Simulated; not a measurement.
**The substitutional impurity Pt_Ca in CaO (Fm-3m) at charge 0**

How does the lattice of CaO (Fm-3m) respond to Pt_Ca at charge 0, and which states lie at the filling edge? The model is a cell of 54 host atoms with 1 Ca taken out and 1 Pt put in.

Calculated with an electronic-structure code; plane-wave PAW DFT, r2SCAN; relaxation and single points of a defect supercell.

### 1. Set-up

The cell holds 54 atoms: 26 Ca, 27 O and 1 Pt. Its edges and angles: a = 10.173 Å, b = 10.173 Å, c = 10.173 Å, α = 60.0°, β = 60.0°, γ = 60.0°. It derives from CaO (space group Fm-3m). Nearest the centre at fractional (0.667, 0.667, 0.333): Pt51 at 0.00 Å, O28 at 2.40 Å, O44 at 2.40 Å, O32 at 2.40 Å, O34 at 2.40 Å, O46 at 2.40 Å, O50 at 2.40 Å, Ca21 at 3.39 Å.

Structure file:

```xyz
54
Lattice="0.0000 7.1931 7.1931 7.1931 0.0000 7.1931 7.1931 7.1931 0.0000" Properties=species:S:1:pos:R:3 pbc="T T T"
Ca    0.0000    0.0000    0.0000
O     2.3977    2.3977    2.3977
Ca    2.3977    2.3977    0.0000
O     4.7954    4.7954    2.3977
Ca    4.7954    4.7954    0.0000
O     7.1931    7.1931    2.3977
Ca    2.3977    0.0000    2.3977
O     4.7954    2.3977    4.7954
Ca    4.7954    2.3977    2.3977
O     7.1931    4.7954    4.7954
Ca    7.1931    4.7954    2.3977
O     9.5908    7.1931    4.7954
Ca    4.7954    0.0000    4.7954
O     7.1931    2.3977    7.1931
Ca    7.1931    2.3977    4.7954
O     9.5908    4.7954    7.1931
Ca    9.5908    4.7954    4.7954
O    11.9885    7.1931    7.1931
Ca    0.0000    2.3977    2.3977
O     2.3977    4.7954    4.7954
Ca    2.3977    4.7954    2.3977
O     4.7954    7.1931    4.7954
Ca    4.7954    7.1931    2.3977
O     7.1931    9.5908    4.7954
Ca    2.3977    2.3977    4.7954
O     4.7954    4.7954    7.1931
Ca    4.7954    4.7954    4.7954
O     7.1931    7.1931    7.1931
Ca    7.1931    7.1931    4.7954
O     9.5908    9.5908    7.1931
Ca    4.7954    2.3977    7.1931
O     7.1931    4.7954    9.5908
Ca    7.1931    4.7954    7.1931
O     9.5908    7.1931    9.5908
Ca    9.5908    7.1931    7.1931
O    11.9885    9.5908    9.5908
Ca    0.0000    4.7954    4.7954
O     2.3977    7.1931    7.1931
Ca    2.3977    7.1931    4.7954
O     4.7954    9.5908    7.1931
Ca    4.7954    9.5908    4.7954
O     7.1931   11.9885    7.1931
Ca    2.3977    4.7954    7.1931
O     4.7954    7.1931    9.5908
Ca    4.7954    7.1931    7.1931
O     7.1931    9.5908    9.5908
Ca    7.1931    9.5908    7.1931
O     9.5908   11.9885    9.5908
Ca    4.7954    4.7954    9.5908
O     7.1931    7.1931   11.9885
Pt    7.1931    7.1931    9.5908
O     9.5908    9.5908   11.9885
Ca    9.5908    9.5908    9.5908
O    11.9885   11.9885   11.9885
```

The host's dielectric constants go in as inputs: 3.85 for the electrons alone, 16.67 with the ions, computed on the host (DFPT, PBEsol, on the r2SCAN cell), and a cell off the functional's own equilibrium shifts the ionic part.

The cell's shortest repeat is 10.2 Å.

The total moment is held at 2 μB.

### 2. Geometry, r2SCAN

Random displacements of about 0.05 Å break the site symmetry at the start, so that the relaxation can reach a distorted minimum if there is one. Forces are taken at one point at (¼, ¼, ¼). The moment is locked at 2 μB to get this spin state; other moments, where tried, are runs of their own.

q0_M2.relax/input.yaml

```yaml
crystal:
  lattice:
    - [0.0, 2.39769239, 2.39769239]
    - [2.39769239, 0.0, 2.39769239]
    - [2.39769239, 2.39769239, 0.0]
  atoms:
    - { symbol: Ca, position: [0.0, 0.0, 0.0] }
    - { symbol: O, position: [0.5, 0.5, 0.5] }
  supercell: [3, 3, 3]
  defects: [{ substitution: { at: 50, symbol: Pt } }]
basis:
  ecutwfc: 500
  xc_grid: 2
hamiltonian:
  xc: r2scan
  pseudopotentials: { kind: paw, paw: { folder: soft_1 } }
kpoints:
  mp_grid: { grid: [1, 1, 1], shift: [0.25, 0.25, 0.25] }
magnetization:
  spin_polarized: true
  initial_magnetization: 2
  spin_locking: { lock_magnetization: hard }
scf:
  occupations: { method: fixed }
  max_iter: 100
output:
  forces: true
  charged_corrections: { epsilon: 3.85, static_epsilon: 16.67 }
relax:
  f_tol: 0.02
  max_steps: 80
  random_displacement: { amplitude: 0.05, seed: 1430 }
checkpoint:
  write: "../q0_M2.relax.run"
  compress: false
  write_wavefunctions: true
  write_every: 100000
```

On the command line:

```console
$ dft run input.yaml --threads 4 --pin off --max-ram 15073MiB --backend cpu --events-out ev --progress --plain --runs-dir out
```

Numbers of over 12 decimals in the logs are rounded to 6 here.

Output:

```text
[... repeated set-up lines and file paths are left out, and long positions are rounded to six places ...]
Warning: This run holds its total moment fixed (magnetization.spin_locking.lock_magnetization: hard) and mixes its density by anderson or broyden (scf.mixing.algorithm, typed or taken by auto). [...]
Engine: dft, x86_64-unknown-linux-gnu
Pseudopotentials: kind: paw
Pseudopotential: Ca, paw, valence charge 10, recommended cutoff 500 eV (meta_gga), soft_1/Ca.paw
Pseudopotential: O, paw, valence charge 6, recommended cutoff 500 eV (meta_gga), soft_1/O.paw
Pseudopotential: Pt, paw, valence charge 18, recommended cutoff 500 eV (meta_gga), soft_1/Pt.paw
Functional definition: r2SCAN
  parameter k0 = 0.174
  parameter k1 = 0.065
  parameter a1 = 4.9479
  exchange = r2scan_x(k0 = k0, k1 = k1, a1 = a1)
  correlation = r2scan_c
Crystal: 54 atoms, lattice volume = 744.345 Å³
Basis set: ecut = 500 eV, 18883 PW (Γ), exchange–correlation on 150×150×150 points (8 copies of the dense FFT grid, shifted against one another)
Bands: 275, of which v1, the nominal top of the filled ones, is band 220 counted from 1 (219 counted from 0)
Symmetry: 1 space group operations
k-points: 1
Non-local potential: Ca, projectors of the file, l = 0: 3, l = 1: 2, l = 2: 2
Non-local potential: O, projectors of the file, l = 0: 2, l = 1: 2, l = 2: 1
Non-local potential: Pt, projectors of the file, l = 0: 3, l = 1: 2, l = 2: 2, l = 3: 1
PAW form: soft (Blöchl's): semilocal exchange-correlation on the pseudo side does not see the compensation charge
PAW frozen core: Ca, regenerated for the run's functional (the file was generated under x = pbe(κ = 0.804, μ = 0.219515), c = pbe(β = 0.066725))
PAW frozen core: O, regenerated for the run's functional (the file was generated under x = pbe(κ = 0.804, μ = 0.219515), c = pbe(β = 0.066725))
PAW frozen core: Pt, regenerated for the run's functional (the file was generated under x = pbe(κ = 0.804, μ = 0.219515), c = pbe(β = 0.066725))
PAW one-centre angular grid: Ca, 302 points (default); XC on 160 Gauss nodes
PAW one-centre angular grid: O, 302 points (default); XC on 160 Gauss nodes
PAW one-centre angular grid: Pt, 590 points (default); XC on 160 Gauss nodes
Initial density: superposition of atomic densities (chi_scale 0.1, normalization cell, long waves kept (reshape's long-wave potential 0.32 eV rms))
Starting moments: Σ|m| = 2 μB on 54 of 54 sites
Initial wavefunctions: pseudopotential atomic-orbital guess
Functional: x = r2scan, c = r2scan; τ floored in thin density (d = 2e-4 eV/Å³)
SCF iter   1: F=—  HF=-75378.728288 eV  |F-HF|=—  |Δ(HF+E_count)|=         —  Δρ=7.57e-2 (↑7.57e-2 ↓7.48e-2)  dr2=5.26e2  dr2_τ=4.06e0  dr2_m=3.16e-2  M=2.000 μB ∫|m|=2.004 μB  β_m=1.20  ethr=3.10e-3  ⟨swp⟩=8.0  Hψ=2324  notcnv=0  defer=100
preconditioner: auto → Resta (q_TF=auto, 2.499 Å⁻¹)  ε∞=3.2  [insulator: Δε(μ)=0.012 eV  Ē_g=17.841 eV  n_scr=180 (ndim 8)  ℏωp=26.5 eV  f_vac=0.000  ε∞_Penn≈3.2]
spin=Collinear: Resta preconditioning applied to the charge; magnetization (m = ρ↑ − ρ↓) channel mixes plain (no charge-response kernel on spin).
SCF iter   2: F=—  HF=-75358.884351 eV  |F-HF|=—  |Δ(HF+E_count)|=    1.98e1  Δρ=3.86e-2 (↑3.63e-2 ↓3.86e-2)  dr2=7.80e1  dr2_τ=7.49e0  dr2_m=1.58e-1  M=2.000 μB ∫|m|=2.028 μB  β_m=1.20  ethr=3.10e-3  ⟨swp⟩=4.5  Hψ=1918  notcnv=0  defer=104  κ⁻¹=1.0e0(r=1)
SCF iter   3: F=—  HF=-75349.423086 eV  |F-HF|=—  |Δ(HF+E_count)|=    9.46e0  Δρ=2.50e-2 (↑2.50e-2 ↓2.30e-2)  dr2=2.12e1  dr2_τ=3.07e-1  dr2_m=6.42e-1  M=2.000 μB ∫|m|=2.275 μB  β_m=1.20  ethr=3.10e-3  ⟨swp⟩=3.0  Hψ=1043  notcnv=0  defer=104  κ⁻¹=1.0e-2(r=2)
SCF iter   4: F=—  HF=-75347.939082 eV  |F-HF|=—  |Δ(HF+E_count)|=    1.48e0  Δρ=1.40e-2 (↑1.40e-2 ↓1.31e-2)  dr2=5.60e0  dr2_τ=7.95e-2  dr2_m=1.24e-1  M=2.000 μB ∫|m|=2.352 μB  β_m=1.20  ethr=3.10e-3  ⟨swp⟩=2.5  Hψ=1039  notcnv=0  defer=101  κ⁻¹=4.4e-3(r=3)
SCF iter   5: F=—  HF=-75348.517460 eV  |F-HF|=—  |Δ(HF+E_count)|=   5.78e-1  Δρ=8.77e-3 (↑8.22e-3 ↓8.77e-3)  dr2=1.97e0  dr2_τ=2.36e-2  dr2_m=2.16e-2  M=2.000 μB ∫|m|=2.347 μB  β_m=1.20  ethr=1.27e-3  ⟨swp⟩=2.5  Hψ=1037  notcnv=0  defer=104  κ⁻¹=5.2e-4(r=4)
SCF iter   6: F=—  HF=-75349.034600 eV  |F-HF|=—  |Δ(HF+E_count)|=   5.17e-1  Δρ=4.44e-3 (↑4.44e-3 ↓3.93e-3)  dr2=4.38e-1  dr2_τ=8.13e-3  dr2_m=5.20e-3  M=2.000 μB ∫|m|=2.240 μB  β_m=1.20  ethr=4.48e-4  ⟨swp⟩=2.0  Hψ=726  notcnv=0  defer=106  κ⁻¹=1.7e-4(r=5)
SCF iter   7: F=—  HF=-75349.151498 eV  |F-HF|=—  |Δ(HF+E_count)|=   1.17e-1  Δρ=2.44e-3 (↑2.00e-3 ↓2.44e-3)  dr2=8.85e-2  dr2_τ=1.84e-3  dr2_m=3.87e-3  M=2.000 μB ∫|m|=2.231 μB  β_m=1.20  ethr=9.95e-5  ⟨swp⟩=2.0  Hψ=697  notcnv=0  defer=105  κ⁻¹=4.4e-5(r=6)
SCF iter   8: F=—  HF=-75349.168723 eV  |F-HF|=—  |Δ(HF+E_count)|=   1.72e-2  Δρ=8.15e-4 (↑8.15e-4 ↓8.01e-4)  dr2=1.11e-2  dr2_τ=3.02e-4  dr2_m=9.68e-5  M=2.000 μB ∫|m|=2.250 μB  β_m=1.20  ethr=2.01e-5  ⟨swp⟩=3.0  Hψ=903  notcnv=0  defer=106  κ⁻¹=8.2e-6(r=7)
SCF iter   9: F=—  HF=-75349.173263 eV  |F-HF|=—  |Δ(HF+E_count)|=   4.54e-3  Δρ=4.24e-4 (↑4.24e-4 ↓3.95e-4)  dr2=3.53e-3  dr2_τ=8.25e-5  dr2_m=8.05e-5  M=2.000 μB ∫|m|=2.248 μB  β_m=1.20  ethr=2.53e-6  ⟨swp⟩=2.0  Hψ=724  notcnv=0  defer=106  κ⁻¹=1.4e-6(r=8)
SCF iter  10: F=—  HF=-75349.176508 eV  |F-HF|=—  |Δ(HF+E_count)|=   3.25e-3  Δρ=1.27e-4 (↑1.21e-4 ↓1.27e-4)  dr2=1.96e-4  dr2_τ=9.73e-6  dr2_m=5.16e-6  M=2.000 μB ∫|m|=2.243 μB  β_m=1.20  ethr=8.02e-7  ⟨swp⟩=2.0  Hψ=946  notcnv=0  defer=106  κ⁻¹=5.0e-6(r=8)
SCF iter  11: F=—  HF=-75349.176679 eV  |F-HF|=—  |Δ(HF+E_count)|=   1.70e-4  Δρ=8.07e-5 (↑7.94e-5 ↓8.07e-5)  dr2=6.18e-5  dr2_τ=3.98e-6  dr2_m=2.07e-7  M=2.000 μB ∫|m|=2.244 μB  β_m=1.20  ethr=4.46e-8  ⟨swp⟩=2.0  Hψ=761  notcnv=0  defer=106  κ⁻¹=1.6e-6(r=8)
SCF iter  12: F=-75349.176770 eV  HF=-75349.176761 eV  |F-HF|=8.47e-6  |Δ(HF+E_count)|=   8.27e-5  Δρ=3.09e-5 (↑2.92e-5 ↓3.09e-5)  dr2=9.42e-6  dr2_τ=5.70e-7  dr2_m=3.45e-7  M=2.000 μB ∫|m|=2.244 μB  ethr=2.27e-9  ⟨swp⟩=2.0  Hψ=1889  notcnv=0
SCF 1 converged in 12 iterations: F = -75349.176770 eV  dr2 = 9.42e-6
  greatest PAW one-centre occupation: 1.000 electrons in one spin orbital (limit 2), on the Pt atom at site 50 (counted from 0), in its partial waves of l = 0
relax step   1: F+E_penalty+E_count = -75349.17676967 eV  Δ(F+E_penalty+E_count) = +0.000e0 eV  max|allowed force component| = 8.888e-1 eV/Å  Δτ_max = 0.0000 Å  (12 SCF iters, dr2 threshold 1.00e-5 eV, accepted)
[... the SCF cycles and remarks between the steps are left out from here to the last step ...]
relax step   2: F+E_penalty+E_count = -75348.80582359 eV  Δ(F+E_penalty+E_count) = +3.709e-1 eV  max|allowed force component| = 1.150e0 eV/Å  Δτ_max = 0.1613 Å  (8 SCF iters, dr2 threshold 4.94e-5 eV, rejected (line search))
relax step   3: F+E_penalty+E_count = -75349.82138992 eV  Δ(F+E_penalty+E_count) = -6.446e-1 eV  max|allowed force component| = 3.090e-2 eV/Å  Δτ_max = 0.0712 Å  (12 SCF iters, accepted)
SCF iter   1: F=—  HF=-75349.818529 eV  |F-HF|=—  |Δ(HF+E_count)|=         —  Δρ=2.31e-4 (↑1.64e-4 ↓2.31e-4)  dr2=7.47e-4  dr2_τ=2.67e-3  dr2_m=2.80e-5  M=2.000 μB ∫|m|=2.259 μB  β_m=1.20  ethr=2.49e-6  ⟨swp⟩=5.0  Hψ=1019  notcnv=0  defer=106
SCF iter   2: F=—  HF=-75349.820599 eV  |F-HF|=—  |Δ(HF+E_count)|=   2.07e-3  Δρ=1.23e-4 (↑1.23e-4 ↓1.20e-4)  dr2=3.20e-4  dr2_τ=6.71e-6  dr2_m=2.38e-7  M=2.000 μB ∫|m|=2.259 μB  β_m=1.20  ethr=1.70e-7  ⟨swp⟩=2.0  Hψ=1026  notcnv=0  defer=106  κ⁻¹=1.0e0(r=1)
SCF iter   3: F=—  HF=-75349.820550 eV  |F-HF|=—  |Δ(HF+E_count)|=   4.89e-5  Δρ=7.42e-5 (↑7.18e-5 ↓7.42e-5)  dr2=1.13e-4  dr2_τ=2.30e-6  dr2_m=6.86e-8  M=2.000 μB ∫|m|=2.258 μB  β_m=1.20  ethr=7.27e-8  ⟨swp⟩=2.0  Hψ=836  notcnv=0  defer=94  κ⁻¹=2.2e-2(r=2)
SCF iter   4: F=—  HF=-75349.820548 eV  |F-HF|=—  |Δ(HF+E_count)|=   1.44e-6  Δρ=2.37e-5 (↑2.37e-5 ↓2.27e-5)  dr2=1.09e-5  dr2_τ=3.10e-7  dr2_m=4.11e-8  M=2.000 μB ∫|m|=2.258 μB  β_m=1.20  ethr=2.56e-8  ⟨swp⟩=2.0  Hψ=832  notcnv=0  defer=94  κ⁻¹=2.0e-3(r=3)
SCF iter   5: F=—  HF=-75349.822050 eV  |F-HF|=—  |Δ(HF+E_count)|=   1.50e-3  Δρ=1.07e-5 (↑1.07e-5 ↓1.07e-5)  dr2=2.32e-6  dr2_τ=5.87e-8  dr2_m=9.91e-9  M=2.000 μB ∫|m|=2.258 μB  β_m=1.20  ethr=2.49e-9  ⟨swp⟩=2.5  Hψ=783  notcnv=0  defer=94  κ⁻¹=3.0e-4(r=4)
SCF iter   6: F=—  HF=-75349.822050 eV  |F-HF|=—  |Δ(HF+E_count)|=   1.84e-7  Δρ=5.18e-6 (↑4.92e-6 ↓5.18e-6)  dr2=4.81e-7  dr2_τ=1.80e-8  dr2_m=8.79e-9  M=2.000 μB ∫|m|=2.258 μB  β_m=1.20  ethr=5.27e-10  ⟨swp⟩=3.0  Hψ=921  notcnv=0  defer=94  κ⁻¹=1.4e-4(r=5)
SCF iter   7: F=-75349.822050 eV  HF=-75349.822050 eV  |F-HF|=3.60e-8  |Δ(HF+E_count)|=   1.91e-7  Δρ=2.67e-6 (↑2.67e-6 ↓2.54e-6)  dr2=7.98e-8  dr2_τ=3.43e-9  dr2_m=6.07e-10  M=2.000 μB ∫|m|=2.258 μB  ethr=2.27e-11  ⟨swp⟩=2.0  Hψ=1454  notcnv=0
SCF 4 converged in 7 iterations: F = -75349.822050 eV  dr2 = 7.98e-8
relax step   4: F+E_penalty+E_count = -75349.82205046 eV  Δ(F+E_penalty+E_count) = -6.605e-4 eV  max|allowed force component| = 1.986e-2 eV/Å  Δτ_max = 0.0066 Å  (7 SCF iters, accepted)
NSCF: frozen V_eff on 1 k-points
the search or the solves at the SCF's close may have found levels that the self-consistency loop had missed (the run counts none). By its estimate they hold under 1e-12 electrons; where the run keeps them, the occupations were computed again with them
the band table was solved once a step of the walk had ended and its energy, with any forces and stress, was formed, with the checks that follow a solve (2470 applications of the Hamiltonian). They found nothing against the state; [...]
iter 1 solved again at ethr=1.81e-11 eV; its pass at ethr=3.10e-3 eV (dr2=7.95e-8 eV) is discarded
SCF iter   1: F=—  HF=-75349.822050 eV  |F-HF|=—  |Δ(HF+E_count)|=         —  Δρ=2.67e-6 (↑2.67e-6 ↓2.54e-6)  dr2=7.98e-8  dr2_τ=3.43e-9  dr2_m=6.09e-10  M=2.000 μB ∫|m|=2.258 μB  β_m=1.20  ethr=1.81e-11  ⟨swp⟩=1.0  Hψ=1532  notcnv=0
SCF iter   2: F=-75349.822050 eV  HF=-75349.822050 eV  |F-HF|=2.76e-8  |Δ(HF+E_count)|=   2.09e-8  Δρ=1.89e-6 (↑1.87e-6 ↓1.89e-6)  dr2=4.07e-8  dr2_τ=1.74e-9  dr2_m=3.62e-11  M=2.000 μB ∫|m|=2.258 μB  ethr=1.81e-11  ⟨swp⟩=3.0  Hψ=1087  notcnv=0
SCF 5 converged in 2 iterations: F = -75349.822050 eV  dr2 = 4.07e-8
NSCF: frozen V_eff on 1 k-points
the band table was solved once a step of the walk had ended and its energy, with any forces and stress, was formed, with the checks that follow a solve (1760 applications of the Hamiltonian). They found nothing against the state; [...]
SCF converged after 2 iterations
Stability not checked: this state was not tested for a lower state beside it, because the mixer in use, unlike msr1, does not test its closes by its own steps (another_mixer; see scf.mixing.algorithm and scf.lower_state_search)
Magnetization: 2.0000 μB (221.0000 up, 219.0000 down)
Absolute magnetization: 2.2593 μB (∫|ρ↑−ρ↓|, with the PAW one-centre terms)
Spin contamination: 0.0062 ħ² per cell (⟨S²⟩ above its minimum at these occupations)
Per-site moments (μB) at R_I (Å): [(0.00400118, 0.983495), (0.00077436, 0.988331), (-3.600490385497154e-5, 0.988829), [... 51 left out ...]
Free energy (F): -75349.822050 eV
Harris-Foulkes:  -75349.822050 eV  (|F-HF|=2.76e-8)
Internal energy: -75349.822050 eV  (E = F + TS)
E sigma→0 (E₀):  -75349.822050 eV
Fermi energy:    8.782317 (↑ 8.782317, ↓ 7.863027) eV
--- Per-component energies (eV) ---
  E_band       = -3250.338676
  E_kinetic    = 11854.644946
  E_local      = -25765.689044  (includes V_loc(G=0)·N_el)
  E_nonlocal   = 3932.402728
  E_hartree    = 8702.530133
  E_xc         = -5492.125290
  E_vxc        = -7807.428179  (∫ρ·V_xc dr)
  E_paw        = -36603.828200  (= ΣΔE_a)
  E_vpaw       = -3350.521653  (= ΣTr[D̂ρ^β])
  E_aug_tail   = 0.008009  (compensation charges beyond the density's cutoff)
  E_vtau       = 481.187392  (kinetic-family band-sum trace: ∫τ·v_τ [+ j·A + Jᵃ·Aᵃ] dr)
  E_ewald      = -31970.934002
  E_core_change = -6.831331  (= ΣΔE_core)
  E_smearing   = -0.000000  (= −TS)
  E_closure    = 0.000000  (closes the sum)
  Σ components = -75349.822050   (vs F -75349.822050, Δ=0.00e0)
--- Forces (eV/Å), atoms counted from 1 ---
  atom   1  Ca     0.00117675    -0.00087699    -0.00024171
  atom   2  O      0.00082822    -0.00043325    -0.00064946
  [... 25 atoms left out ...]
  atom  28  O     -0.00229242    -0.00388592    -0.01904317
  [... 3 atoms left out ...]
  atom  32  O      0.00033365    -0.01875640    -0.00363786
  atom  33  Ca     0.00050916    -0.00164005    -0.00115328
  atom  34  O      0.01929430     0.00029517     0.00348087
  atom  35  Ca     0.00237342    -0.00034566    -0.00152806
  [... 8 atoms left out ...]
  atom  44  O     -0.01773351    -0.00118898    -0.00422231
  atom  45  Ca     0.00011623    -0.00143690    -0.00008660
  atom  46  O      0.00129235     0.01758403     0.00285529
  [... 3 atoms left out ...]
  atom  50  O      0.00452091     0.00292639     0.01954447
  atom  51  Pt     0.00079143    -0.00057857     0.00016965
  [... 3 atoms left out ...]
  max |Σ_I F_I| component: 6.53e-2 eV/Å
--- Band table (eV) ---
  k-point 0 ↑: bands = ["-91.4021", "-45.0846", "-45.0845", "-45.0749", [... 267 left out ...] "15.9474", "16.0571", "16.0664", "16.0664"]
  k-point 0 ↓: bands = ["-90.3951", "-43.8276", "-43.8276", "-43.8253", [... 267 left out ...] "15.9580", "16.0598", "16.0728", "16.0728"]
--- Relaxed structure (4 steps of the walk, 3 accepted, 0 SCFs on fresh bases) ---
  F+E_penalty+E_count = -75349.82205046 eV   max|allowed force component| = 1.986e-2 eV/Å
  atoms:
    - { symbol: Ca, position: [-0.000207, 0.000941, -0.000122] }
    - { symbol: O, position: [0.166024, 0.167146, 0.166886] }
    [... 25 atoms left out ...]
    - { symbol: O, position: [0.497954, 0.499032, 0.501736] }
    [... 3 atoms left out ...]
    - { symbol: O, position: [0.497955, 0.835135, 0.165599] }
    - { symbol: Ca, position: [0.335213, 0.667133, 0.333730] }
    - { symbol: O, position: [0.498007, 0.835191, 0.501828] }
    - { symbol: Ca, position: [0.335194, 0.667142, 0.664533] }
    [... 8 atoms left out ...]
    - { symbol: O, position: [0.834057, 0.499040, 0.165590] }
    - { symbol: Ca, position: [0.666011, 0.336303, 0.333718] }
    - { symbol: O, position: [0.834110, 0.499099, 0.501835] }
    [... 3 atoms left out ...]
    - { symbol: O, position: [0.834090, 0.835183, 0.165706] }
    - { symbol: Pt, position: [0.666047, 0.667094, 0.333717] }
    [... 3 atoms left out ...]
```

Wall time 7.9 min (4 threads of AMD EPYC 7571, shared host); peak memory 3.3 GiB; 31 min of CPU time.

Relaxation path:

```csv
step,energy less that of the first step (eV),largest force component (eV/Å)
1,0.0000,0.8888
2,0.3709,1.1497
3,-0.6446,0.0309
4,-0.6453,0.0199
```

Relaxation step 2 was tried and not accepted.

The atoms that moved most (Å, from the sites as typed, ahead of the random displacement, the mean shift of all atoms taken out):

| atom | dx | dy | dz | length |
| --- | --- | --- | --- | --- |
| Ca33 | 0.000 | 0.018 | 0.018 | 0.026 |
| Ca53 | -0.018 | -0.018 | 0.000 | 0.026 |
| Ca49 | 0.018 | 0.018 | 0.000 | 0.026 |
| Ca15 | 0.000 | -0.018 | -0.018 | 0.026 |
| Ca35 | -0.018 | 0.000 | 0.018 | 0.026 |
| Ca39 | -0.018 | 0.000 | -0.018 | 0.026 |
| Ca37 | 0.000 | 0.018 | -0.018 | 0.026 |
| Ca47 | 0.000 | -0.018 | 0.018 | 0.025 |

The largest force component ends at 0.0199 eV/Å, within the tolerance of 0.02 eV/Å. The energy fell by 0.65 eV, counted from the randomly displaced start.

Neighbours of Pt51 at the end:

```
atom  distance (Å)
 O50         2.418
 O28         2.418
 O46         2.418
 O44         2.418
 O34         2.418
 O32         2.418
Ca49         3.365
Ca15         3.365
Ca53         3.365
Ca45         3.365
Ca33         3.365
Ca47         3.365
Ca13         3.365
 Ca9         3.365
Ca35         3.365
Ca39         3.365
```

[end of part 1 of 2]

[Logs are printed without paths, hosts, clocks, repeated set-up lines and the standing remarks that a program may print on its own settings, such as how far it seeks lower states.]

[Hosts, paths, dates, database ids (printed as entryN), source tags and the programs' standing remarks are cut or masked in the printed files.]

[A defect's name tells the site on which it was built; relaxed atoms can leave that site.]

[For some hosts the program warned that the k-mesh of the response run may be too coarse for force constants and the static dielectric constant; such warnings are not shown here.]
